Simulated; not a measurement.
# Optical spectrum of TiSi2 (Zhiqinite), level by level

How far do the settings move the optical read-outs of TiSi2 (Zhiqinite)? The cell comes from an older database entry, whose edges can differ from later determinations, mostly by under a per cent.

Main program and level: unnamed code; DFT, PBE, plane-wave PAW, default files, scalar-relativistic, independent-particle optical response without local fields.

This is a report of a sequence of runs, with most program output left out.

The database entry behind the starting cell is an old determination (1939), so it need not match the best structure at ambient conditions.

## Step 1: The structure

The structure is orthorhombic, space group Fddd (No. 70). The conventional cell has a = 4.773 Å, b = 8.236 Å, c = 8.523 Å, α = 90.00°, β = 90.00°, γ = 90.00°. Ti has 10 Si at 2.54 to 2.75 Å nearest. Si has 5 Ti at 2.54 to 2.75 Å and 5 Si at 2.54 to 2.75 Å nearest. Farther neighbours are not listed.

## Step 2: Spectrum

The spectrum is a sum over vertical transitions between filled and empty bands at the fixed density, so many empty bands are needed.

Input file input.yaml:

```yaml
crystal:
  lattice:
    - [0.0, 4.118, 4.2615]
    - [2.3865, 0.0, 4.2615]
    - [2.3865, 4.118, 0.0]
  atoms:
    - { symbol: Ti, position: [0.5, 0.5, 0.5] }
    - { symbol: Ti, position: [0.75, 0.75, 0.75] }
    - { symbol: Si, position: [0.833, 0.167, 0.833] }
    - { symbol: Si, position: [0.167, 0.833, 0.167] }
    - { symbol: Si, position: [0.417, 0.083, 0.417] }
    - { symbol: Si, position: [0.083, 0.417, 0.083] }
kpoints:
  mp_grid: { grid: [6, 6, 6] }
scf:
  occupations: { method: fermi_dirac, width: 0.05 }
hamiltonian:
  xc: pbe
  pseudopotentials: { kind: paw }
output:
  optics:
    e_range: [0, 20]
    de: 0.05
    sigma: 0.1
    drude_damping: 0.03
    nscf_kmesh: { grid: [6, 6, 6] }
    bands: { spectra_wanted_up_to: 20 }
```

Launch:

```sh
$ dft run input.yaml --threads 4 --pin off --max-ram 8192MiB --backend cpu --events-out ev --progress --plain --runs-dir out
```

The job ended after 42 s (4 threads of Intel Xeon Platinum 8375C at 2.90GHz (Ice Lake), shared host; peak memory 1.6 GiB).

Read-outs, printed or worked out from the files:

```
main peak of the optical conductivity above 1 eV, first axis : 5.117 eV
Drude plasma energy, first axis                              : 5.229 eV
bands summed                                                 : 64
spectra valid up to                                          : 23.65 eV
program's estimate of the k-sum error in Im epsilon          : 0.12 %
electrons in the f-sum                                       : 29.17
```

The Im ε has structure finer than the step of the table below, so its rows give means over 1 eV, whole bins alone (the curve runs from 0.3 to 18.1 eV). Peaks (eV: height): E ∥ x 1.4: 27.3, 3.0: 23.9, 5.1: 23.4; E ∥ y 0.8: 35.7, 2.1: 24.9, 4.8: 24.4; E ∥ z 0.8: 34.2, 3.9: 27.5.

The Im ε by photon energy; means over each step:

| photon energy (eV) | E ∥ x | E ∥ y | E ∥ z |
| --- | --- | --- | --- |
| 1 | 19.4 | 27.8 | 28.6 |
| 2 | 18.5 | 20.8 | 19.8 |
| 3 | 20.3 | 16.3 | 21.0 |
| 4 | 20.3 | 16.6 | 24.7 |
| 5 | 22.3 | 22.0 | 20.1 |
| 6 | 14.8 | 15.3 | 12.8 |
| 7 | 6.39 | 6.03 | 6.39 |
| 8 | 3.22 | 3.26 | 3.00 |
| 9 | 1.95 | 1.91 | 1.75 |
| 10 | 1.03 | 1.18 | 1.14 |
| 11 | 0.690 | 0.883 | 0.851 |
| 12 | 0.445 | 0.577 | 0.567 |
| 13 | 0.313 | 0.411 | 0.403 |
| 14 | 0.227 | 0.320 | 0.292 |
| 15 | 0.185 | 0.220 | 0.209 |
| 16 | 0.138 | 0.155 | 0.148 |
| 17 | 0.114 | 0.127 | 0.130 |

## Step 3: Functional LDA

The cell stays as it is, so only the potential changes with the functional.

This step: DFT, LDA, plane-wave PAW, default files, scalar-relativistic, independent-particle optical response without local fields.

Edit input.yaml of step 2 so:

```diff
@@ -17,3 +17,3 @@
 hamiltonian:
-  xc: pbe
+  xc: lda
   pseudopotentials: { kind: paw }
```

It took 42 s on 4 threads; peak memory 1.6 GiB; 2.7 min of CPU time.

Read-outs, printed or worked out from the files:

* main peak of the optical conductivity above 1 eV, first axis: 5.036 eV
* Drude plasma energy, first axis: 5.182 eV
* spectra valid up to: 23.61 eV
* electrons in the f-sum: 29.04

The runs together, line E ∥ x. The Im ε, E ∥ x by photon energy; read off at these points:

| photon energy (eV) | base run | functional LDA |
| --- | --- | --- |
| 1.0 | 13.3 | 13.5 |
| 1.4 | 26.6 | 27.0 |
| 2.0 | 18.0 | 18.1 |
| 3.0 | 23.6 | 24.4 |
| 4.0 | 21.3 | 21.7 |
| 5.0 | 23.1 | 23.7 |
| 6.0 | 15.4 | 15.0 |
| 7.0 | 6.32 | 6.29 |
| 8.0 | 3.01 | 2.92 |
| 9.0 | 2.06 | 2.04 |
| 10.0 | 0.979 | 0.962 |
| 11.0 | 0.685 | 0.684 |
| 12.0 | 0.433 | 0.429 |
| 13.0 | 0.318 | 0.310 |
| 14.0 | 0.226 | 0.226 |
| 15.0 | 0.188 | 0.187 |
| 16.0 | 0.139 | 0.140 |
| 17.0 | 0.114 | 0.115 |
| 18.0 | 0.0816 | 0.0805 |

The conductivity's main peak above 1 eV goes from 5.12 to 5.04 eV and the Drude plasma energy along the first axis goes from 5.23 to 5.18 eV, at about the same cost.

## Step 4: Functional r2SCAN

The geometry of step 2 again, with the functional and the cutoff changed.

One rung up from the GGA: a meta-GGA.

This step: DFT, r2SCAN, plane-wave PAW, default files, scalar-relativistic, independent-particle optical response without local fields.

Edit input.yaml of step 3 so:

```diff
@@ -17,3 +17,3 @@
 hamiltonian:
-  xc: lda
+  xc: r2scan
   pseudopotentials: { kind: paw }
```

Total energies of two functionals don't compare. The cutoff isn't typed and follows the default for these files.

Run time: 71 s. Hardware: 4 threads; peak memory 1.9 GiB.

This step gave:

* main peak of the optical conductivity above 1 eV, first axis: 5.616 eV
* Drude plasma energy, first axis: 5.431 eV
* spectra valid up to: 24.89 eV
* electrons in the f-sum: 30.82

The Im ε, E ∥ x has structure finer than the step of the table below, so its rows give means over 0.5 eV, whole bins alone (the curve runs from 0.3 to 18.1 eV). Peaks (eV: height): base run 1.35: 27.3, 3.05: 23.9, 5.10: 23.4; functional r2SCAN 1.45: 24.6, 3.25: 21.4, 5.60: 21.9.

The runs together, line E ∥ x. The Im ε, E ∥ x by photon energy; means over each step:

| photon energy (eV) | base run | functional r2SCAN |
| --- | --- | --- |
| 1.0 | 16.4 | 13.6 |
| 1.5 | 24.1 | 22.5 |
| 2.0 | 18.1 | 17.4 |
| 2.5 | 16.3 | 15.1 |
| 3.0 | 22.5 | 18.2 |
| 3.5 | 19.1 | 19.4 |
| 4.0 | 21.0 | 17.9 |
| 4.5 | 21.5 | 19.3 |
| 5.0 | 22.9 | 20.4 |
| 5.5 | 20.1 | 21.3 |
| 6.0 | 15.0 | 17.5 |
| 6.5 | 8.93 | 13.0 |
| 7.0 | 6.33 | 8.16 |
| 7.5 | 4.80 | 6.00 |
| 8.0 | 3.09 | 4.53 |
| 8.5 | 2.30 | 3.03 |
| 9.0 | 2.02 | 2.27 |
| 9.5 | 1.43 | 1.99 |
| 10.0 | 0.998 | 1.45 |
| 10.5 | 0.818 | 1.03 |
| 11.0 | 0.692 | 0.815 |
| 11.5 | 0.561 | 0.708 |
| 12.0 | 0.435 | 0.582 |
| 12.5 | 0.365 | 0.481 |
| 13.0 | 0.316 | 0.384 |
| 13.5 | 0.253 | 0.348 |
| 14.0 | 0.225 | 0.279 |
| 14.5 | 0.206 | 0.240 |
| 15.0 | 0.187 | 0.216 |
| 15.5 | 0.156 | 0.198 |
| 16.0 | 0.137 | 0.176 |
| 16.5 | 0.128 | 0.149 |
| 17.0 | 0.113 | 0.132 |
| 17.5 | 0.0981 | 0.123 |

The conductivity's main peak above 1 eV goes from 5.12 to 5.62 eV and the Drude plasma energy along the first axis goes from 5.23 to 5.43 eV, at 1.7 times the base run's time.

## Step 5: Runs side by side

Times are for 4 threads of Intel Xeon Platinum 8375C at 2.90GHz (Ice Lake), shared host. The runs compared:

| no. | run | Drude plasma energy, first axis (eV) | main peak of the optical conductivity above 1 eV, first axis (eV) | time | memory (GiB) |
| --- | --- | --- | --- | --- | --- |
| 1 | spectrum | 5.229 | 5.117 | 42 s | 1.6 |
| 2 | functional LDA | 5.182 | 5.036 | 42 s | 1.6 |
| 3 | functional r2SCAN | 5.431 | 5.616 | 71 s | 1.9 |

## Step 6: Summary of results

| Item | Value |
| --- | --- |
| main peak of the optical conductivity above 1 eV, first axis | 5.12 eV |
| Drude plasma energy, first axis | 5.23 eV |

In words: The Drude plasma energy along the first axis moves most in “functional r2SCAN” (+4 %). It changes by under 1 % in “functional LDA”. Along x the bare Drude plasma energy is 5.2 eV; Re ε first rises through zero at 0.97 eV, far lower, because interband transitions screen the carriers. Im ε is 13 there, so the loss peak at that energy is weak. Across the runs of step 5 the Drude plasma energy, first axis runs from 5.18 eV (functional LDA) to 5.43 eV (functional r2SCAN), while the wall time spans a factor of 1.7. In the base run ε includes the program's bounded estimate of what the bands above those summed add. The carriers' damping of 0.03 eV is typed, not computed; at 0.8 eV the carriers give 11 % of Im ε along the first axis; the rest comes from the sum over bands, which at low energy also holds close bands and the noise of the mesh. The Fermi-Dirac width of 0.05 eV acts as an electron temperature of 580 K in the carriers' term.

[Logs are printed without paths, hosts, clocks, repeated set-up lines and the standing remarks that a program may print on its own settings, such as how far it seeks lower states.]

[Hosts, paths, dates, database ids (printed as entryN), source tags and the programs' standing remarks are cut or masked in the printed files.]
